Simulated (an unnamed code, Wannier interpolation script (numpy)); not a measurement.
# Strain and the Hall conductivities of BaZn, part 2 of 2

How sensitive is the Hall response of BaZn to the lattice?

unnamed code; PBEsol, plane waves, spinors with spin–orbit coupling; Wannier interpolation.

So far, spin Hall conductivity: step 4 (interpolation on dense meshes) 326; step 7 (Berry-phase sums) 335.

### 8. Self-consistent run, the unnamed code

Level of this step: PBEsol plane-wave DFT on spinors with spin-orbit coupling, PAW potentials (unnamed code).

The cell is changed (axial strain -0.040, counted from the unstrained cell), and the chain is run anew.

The cell differs from the one that the last finished run ended in (a 3.995 → 4.163 Å, b 3.995 → 4.163 Å, c 3.995 → 3.915 Å).

File input.yaml:

```yaml
crystal:
  lattice:
    - [4.16261525, 0.0, 0.0]
    - [0.0, 4.16261525, 0.0]
    - [0.0, 0.0, 3.91537281]
  atoms:
    - { symbol: Ba, position: [0.0, 0.0, 0.0] }
    - { symbol: Zn, position: [0.5, 0.5, 0.5] }
kpoints:
  mp_grid: { grid: [5, 5, 6] }
  band_path:
    path:
      - [0.0, 0.0, 0.0]
      - [0.0, 0.5, 0.0]
      - [0.5, 0.5, 0.0]
      - [0.0, 0.0, 0.0]
      - [0.0, 0.0, 0.5]
      - [0.0, 0.5, 0.5]
    npoints: 15
scf:
  occupations: { method: fermi_dirac, width: 0.05 }
  n_extra_bands: 24
  max_iter: 120
hamiltonian:
  xc: pbesol
magnetization:
  noncollinear: true
  spin_orbit: true
output:
  write_bands: true
  eigenvalues: true
checkpoint:
  write: ck
```

Command:

```
dft run input.yaml --threads 4 --pin off --max-ram 9216MiB --backend cpu --events-out ev --progress --plain --runs-dir out
```

Numbers of over 12 decimals in the logs are rounded to 6 here.

Log:

```text
[...]
Crystal: 2 atoms, lattice volume = 67.843 Å³
Basis set: ecut = 420 eV, 1325 PW (Γ)
Bands: 46, of which v1, the nominal top of the filled ones, is band 22 counted from 1 (21 counted from 0)
Symmetry: 16 space group operations + 16 with time reversal
[...]
k-points: 24 of 150
Projection manifold: j_resolved (fully-relativistic pseudo-atomic orbitals)
[...]
k-point 0: bands = [... 18 lower, 2.3600, 2.3600, 8.1836, 8.1836, 8.1983, 8.1983, 10.9043, 10.9043, ... 20 higher]
  k-point 1: bands = [... 18 lower, 2.7316, 2.7316, 8.3039, 8.3039, 8.3343, 8.3343, 10.2699, 10.2699, ... 20 higher]
  k-point 2: bands = [... 18 lower, 3.6724, 3.6724, 7.1069, 7.1069, 8.7052, 8.7052, 9.4087, 9.4087, ... 20 higher]
  k-point 23: bands = [... 18 lower, 5.1050, 5.1050, 6.5984, 6.5984, 6.7814, 6.7814, 7.5697, 7.5697, ... 20 higher]
[key lines of the parts left out:]
SCF converged after 9 iterations
Magnetization: |M| = 0.0000 μB,  M = (+0.0000, +0.0000, +0.0000) μB
Free energy (F): -9148.462803 eV
Fermi energy:    7.694956 eV
```

Elapsed: 7.5 s, on 4 threads of Intel Xeon Platinum 8375C at 2.90GHz (Ice Lake), shared host; peak memory 0.83 GiB; 28 s of CPU time.

Read from the output:

| Property | Result |
| --- | --- |
| Fermi energy | 7.695 eV |

The run, held to time reversal, converged; its Fermi energy lies at 7.69 eV on this program's zero.

### 9. Wannier functions

The Wannier step is made anew for this run.

Trial orbitals: Ba 6s, Ba 6p, Ba 5d, Zn 4s, Zn 4p and Zn 3d (36 spinor functions). The windows are counted from the Fermi energy of the run before: outer to 23.7 eV above it, frozen to 3.0 eV.

input.yaml, the sections that differ from step 8:

```yaml
kpoints:
  mp_grid: { grid: [5, 5, 6] }
checkpoint:
  read: ck
output:
  wannier:
    kmesh: [4, 4, 4]
    projections:
      - { species: Ba, l: s, shell: 6 }
      - { species: Ba, l: p, shell: 6 }
      - { species: Ba, l: d, shell: 5 }
      - { species: Zn, l: s, shell: 4 }
      - { species: Zn, l: p, shell: 4 }
      - { species: Zn, l: d, shell: 3 }
    seedname: w
    disentanglement: { window: [0.39, 31.44], frozen_window: [0.39, 10.69] }
# crystal, scf, hamiltonian, magnetization: as in step 8
```

Log:

```text
[...]
Crystal: 2 atoms, lattice volume = 67.843 Å³
Basis set: ecut = 420 eV, 1325 PW (Γ)
Bands: 46, of which v1, the nominal top of the filled ones, is band 22 counted from 1 (21 counted from 0)
Symmetry: 16 space group operations + 16 with time reversal
[...]
k-points: 24 of 150
Projection manifold: j_resolved (fully-relativistic pseudo-atomic orbitals)
[...]
k-point 0: bands = [... 18 lower, 2.3600, 2.3600, 8.1836, 8.1836, 8.1983, 8.1983, 10.9043, 10.9043, ... 20 higher]
  k-point 1: bands = [... 18 lower, 2.7316, 2.7316, 8.3039, 8.3039, 8.3343, 8.3343, 10.2699, 10.2699, ... 20 higher]
  k-point 2: bands = [... 18 lower, 3.6724, 3.6724, 7.1069, 7.1069, 8.7052, 8.7052, 9.4087, 9.4087, ... 20 higher]
  k-point 23: bands = [... 18 lower, 5.1050, 5.1050, 6.5984, 6.5984, 6.7814, 6.7814, 7.5697, 7.5697, ... 20 higher]
[key lines of the parts left out:]
SCF converged after 3 iterations
Magnetization: |M| = 0.0000 μB,  M = (+0.0000, +0.0000, +0.0000) μB
Free energy (F): -9148.462803 eV
Fermi energy:    7.694953 eV
```

It took 20 s on 4 threads; peak memory 1.1 GiB.

The run wrote the overlaps, projections and energies for the next step.

### 10. Interpolation on dense meshes

The script again builds its own model from the overlaps and sums it.

File berry.in:

```
seed = w
model = projections
fermi_energy = 7.69496
temperature = 300
threads = 4
electrons = 14
meshes = 20 20 20  40 40 40  60 60 60
reduce_mesh = true
outer_window = 0.39 29.03
frozen_window = 0.39 10.69
subspace_iterations = 15
spread_steps = 150
start = atomic
broadening = 0.05
bands_file = bands.tsv
path = 0 0 0  0 0.5 0  0.5 0.5 0  0 0 0  0 0 0.5  0 0.5 0.5
check_window = 1.5
```

Command:

```
python berry.py berry.in
```

Log:

```text
Wannier interpolation of Berry-phase quantities

 bands 88, functions 36, k-points 64 (4 4 4), neighbours 6
 states in the outer window: 66 to 78; frozen: 16 to 22
 subspace: Omega_I = 52.2200 A^2 after 15 iterations; least singular value of the projections 3.84e-02; spread descent 37 steps; share on the trial orbitals 0.9894
 total spread 81.1616 A^2
   n      centre (A)                     spread (A^2)
   1    0.0000    0.0000    0.0000     3.3518
   2    0.0000    0.0000    0.0000     3.3518
   3    0.0000    0.0000    0.0000     4.4449
   4    0.0000    0.0000    0.0000     4.4449
   5    0.0000    0.0000    0.0000     4.5431
   6    0.0000    0.0000    0.0000     4.5431
[...]
sums are averaged over 32 operations of the point group (16 with time reversal)
 Fermi level of the model for 14 electrons at 300 K: 7.6384 eV (-57 meV from the typed one)

 bands on the path within 1.5 eV of the Fermi level: miss against the run's own, r.m.s. 24.0 meV, largest 97 meV (668 levels)
 model ready after 8 s

 anomalous Hall conductivity at the Fermi level (S/cm)
   mesh            T = 0: yz          zx          xy    |  T: yz          zx          xy       seconds   points summed
   20   20   20          0.0         0.0         0.0  |         0.0         0.0         0.0       5.2      8000
   40   40   40          0.0         0.0         0.0  |         0.0         0.0         0.0       5.2      8064
   60   60   60          0.0         0.0         0.0  |         0.0         0.0         0.0      11.8     18432
 mesh 20 20 20: spin Hall z:xy x:yz y:zx     314.4     305.5     293.0; orbital    1776.1    1839.5    1727.3; Nernst   0.000   0.000   0.000
 mesh 40 40 40: spin Hall z:xy x:yz y:zx     336.0     307.2     305.3; orbital    1765.1    1836.9    1730.3; Nernst   0.000   0.000   0.000
 mesh 60 60 60: spin Hall z:xy x:yz y:zx     329.9     306.5     305.6; orbital    1766.9    1838.8    1732.2; Nernst   0.000   0.000   0.000
 largest part removed by the averaging on the shifted mesh 20 20 20 (noise of model and mesh): ahc 0, shc 16, ohc 13

 at the Fermi level, T = 300 K: states below 14.002, density of states 1.483 /eV a cell
[...]
plasma energies xx yy zz (eV):    4.765    4.765    4.825
[...]
spin Hall conductivity ((hbar/e) S/cm); rows current, columns field
   x         0.0        0.0        0.0
             0.0        0.0      306.5
             0.0     -305.6        0.0
   y         0.0        0.0     -306.5
             0.0        0.0        0.0
           305.6        0.0        0.0
   z         0.0      329.9        0.0
          -329.9        0.0        0.0
             0.0        0.0        0.0
 orbital (atom-centred) Hall conductivity ((hbar/e) S/cm); rows current, columns field
   x         0.0        0.0        0.0
             0.0        0.0     1838.8
             0.0    -1732.2        0.0
   y         0.0        0.0    -1838.8
             0.0        0.0        0.0
          1732.2        0.0        0.0
   z         0.0     1766.9        0.0
         -1766.9        0.0        0.0
             0.0        0.0        0.0
[...]
done after 30 s
```

Wall time 31 s (4 threads); peak memory 0.34 GiB; 1.8 min of CPU time.

Counting electrons on the dense mesh moves the Fermi energy by -57 meV from the typed one; the mesh and smearing of the self-consistent run and the miss of the model all enter. All sums of the script use the moved value.

The model follows the run's bands within 1.5 eV of the Fermi energy to 24 meV r.m.s. and 97 meV at worst, inside the 50 and 400 meV that were set as limits.

On the meshes from coarse to fine the spin Hall component z:xy at 300 K reads 314, 336 and 330 (hbar/e) S/cm. The last step changes it by about 2 %, so at the Fermi energy the sum has settled for this model.

### 11. Side by side

| run | spin Hall conductivity ((hbar/e) S/cm) | miss along the path near the Fermi energy, r.m.s. (eV) | core-minutes |
| --- | --- | --- | --- |
| unstrained | 326 | 0.0350 | 3.2 |
| volume strain -0.060 | 335 | 0.0411 | 3.3 |
| axial strain -0.040 | 330 | 0.0240 | 3.9 |

The runs together, line z:xy. Spin Hall conductivity, z:xy against shift of the Fermi energy, zero at the neutral filling; values in (hbar/e) S/cm:

| shift of the Fermi energy (eV) | unstrained | volume strain -0.060 | axial strain -0.040 |
| --- | --- | --- | --- |
| -1.50 | 2.1 | 3.5 | 2.3 |
| -1.40 | 3.3 | 5 | 3.5 |
| -1.30 | 4.5 | 8.4 | 5 |
| -1.20 | 7 | 4 | 15.1 |
| -1.10 | 6 | 5.7 | 12.6 |
| -1.00 | 6.7 | 9.6 | 3.4 |
| -0.90 | 12.1 | 13.6 | 4.1 |
| -0.80 | 17.9 | 17.1 | 7.4 |
| -0.65 | 28 | 25.8 | 17.2 |
| -0.55 | 43.5 | 41.5 | 34.2 |
| -0.45 | 106 | 113 | 95.2 |
| -0.35 | 265 | 292 | 237 |
| -0.25 | 310 | 333 | 297 |
| -0.15 | 316 | 334 | 315 |
| -0.05 | 322 | 333 | 324 |
| 0.00 | 326 | 335 | 330 |
| 0.05 | 330 | 338 | 337 |
| 0.15 | 341 | 347 | 345 |
| 0.25 | 357 | 362 | 361 |
| 0.35 | 384 | 390 | 391 |
| 0.45 | 440 | 449 | 466 |
| 0.55 | 568 | 603 | 554 |
| 0.65 | 444 | 526 | 264 |
| 0.80 | 35.6 | 119 | 7 |
| 0.90 | -28.4 | 30.4 | -25.2 |
| 1.00 | -39.6 | -30.5 | -44.9 |
| 1.10 | -39.2 | -43.6 | -90.9 |
| 1.20 | -51.4 | -53.6 | -260 |
| 1.30 | -148 | -139 | -237 |
| 1.40 | -163 | -191 | -128 |
| 1.50 | -63.2 | -83.5 | -145 |

The three components z:xy, x:yz and y:zx, in (ħ/e) S/cm:

| run | z:xy | x:yz | y:zx |
| --- | --- | --- | --- |
| unstrained | 326 | 326 | 326 |
| volume strain -0.060 | 335 | 335 | 335 |
| axial strain -0.040 | 330 | 306 | 306 |

### 12. Results

- spin Hall conductivity z:xy, unstrained: 326 (hbar/e) S/cm
- spin Hall conductivity z:xy, volume strain -0.060: 335 (hbar/e) S/cm
- spin Hall conductivity z:xy, axial strain -0.040: 330 (hbar/e) S/cm

In words: The component that moves most, y:zx, spans 306 to 335 (ħ/e) S/cm over the 3 runs whose values stand, and z:xy spans 326 to 335. Atoms moved with the cell and were not relaxed. Axial strain changes the main axis by the stated share at fixed volume. Only the intrinsic part is computed; wherever there are carriers, scattering adds side-jump and skew parts of either sign. The cell comes from a database of computed structures and need not be a phase that has been made.

[Logs and program files are shortened in this print: banners, set-up blocks, solver, clock and traceback lines can be left out without a mark of their own.]

[Logs are printed without paths, hosts, clocks, repeated set-up lines and the standing remarks that a program may print on its own settings, such as how far it seeks lower states.]

[Hosts, paths, dates, database ids (printed as entryN), source tags and the programs' standing remarks are cut or masked in the printed files.]

[Where a cell is said to come from a database of computed structures, the database is the Materials Project.]

[Lattice constants of own cells that a recipe calls measured were typed without a cited source.]
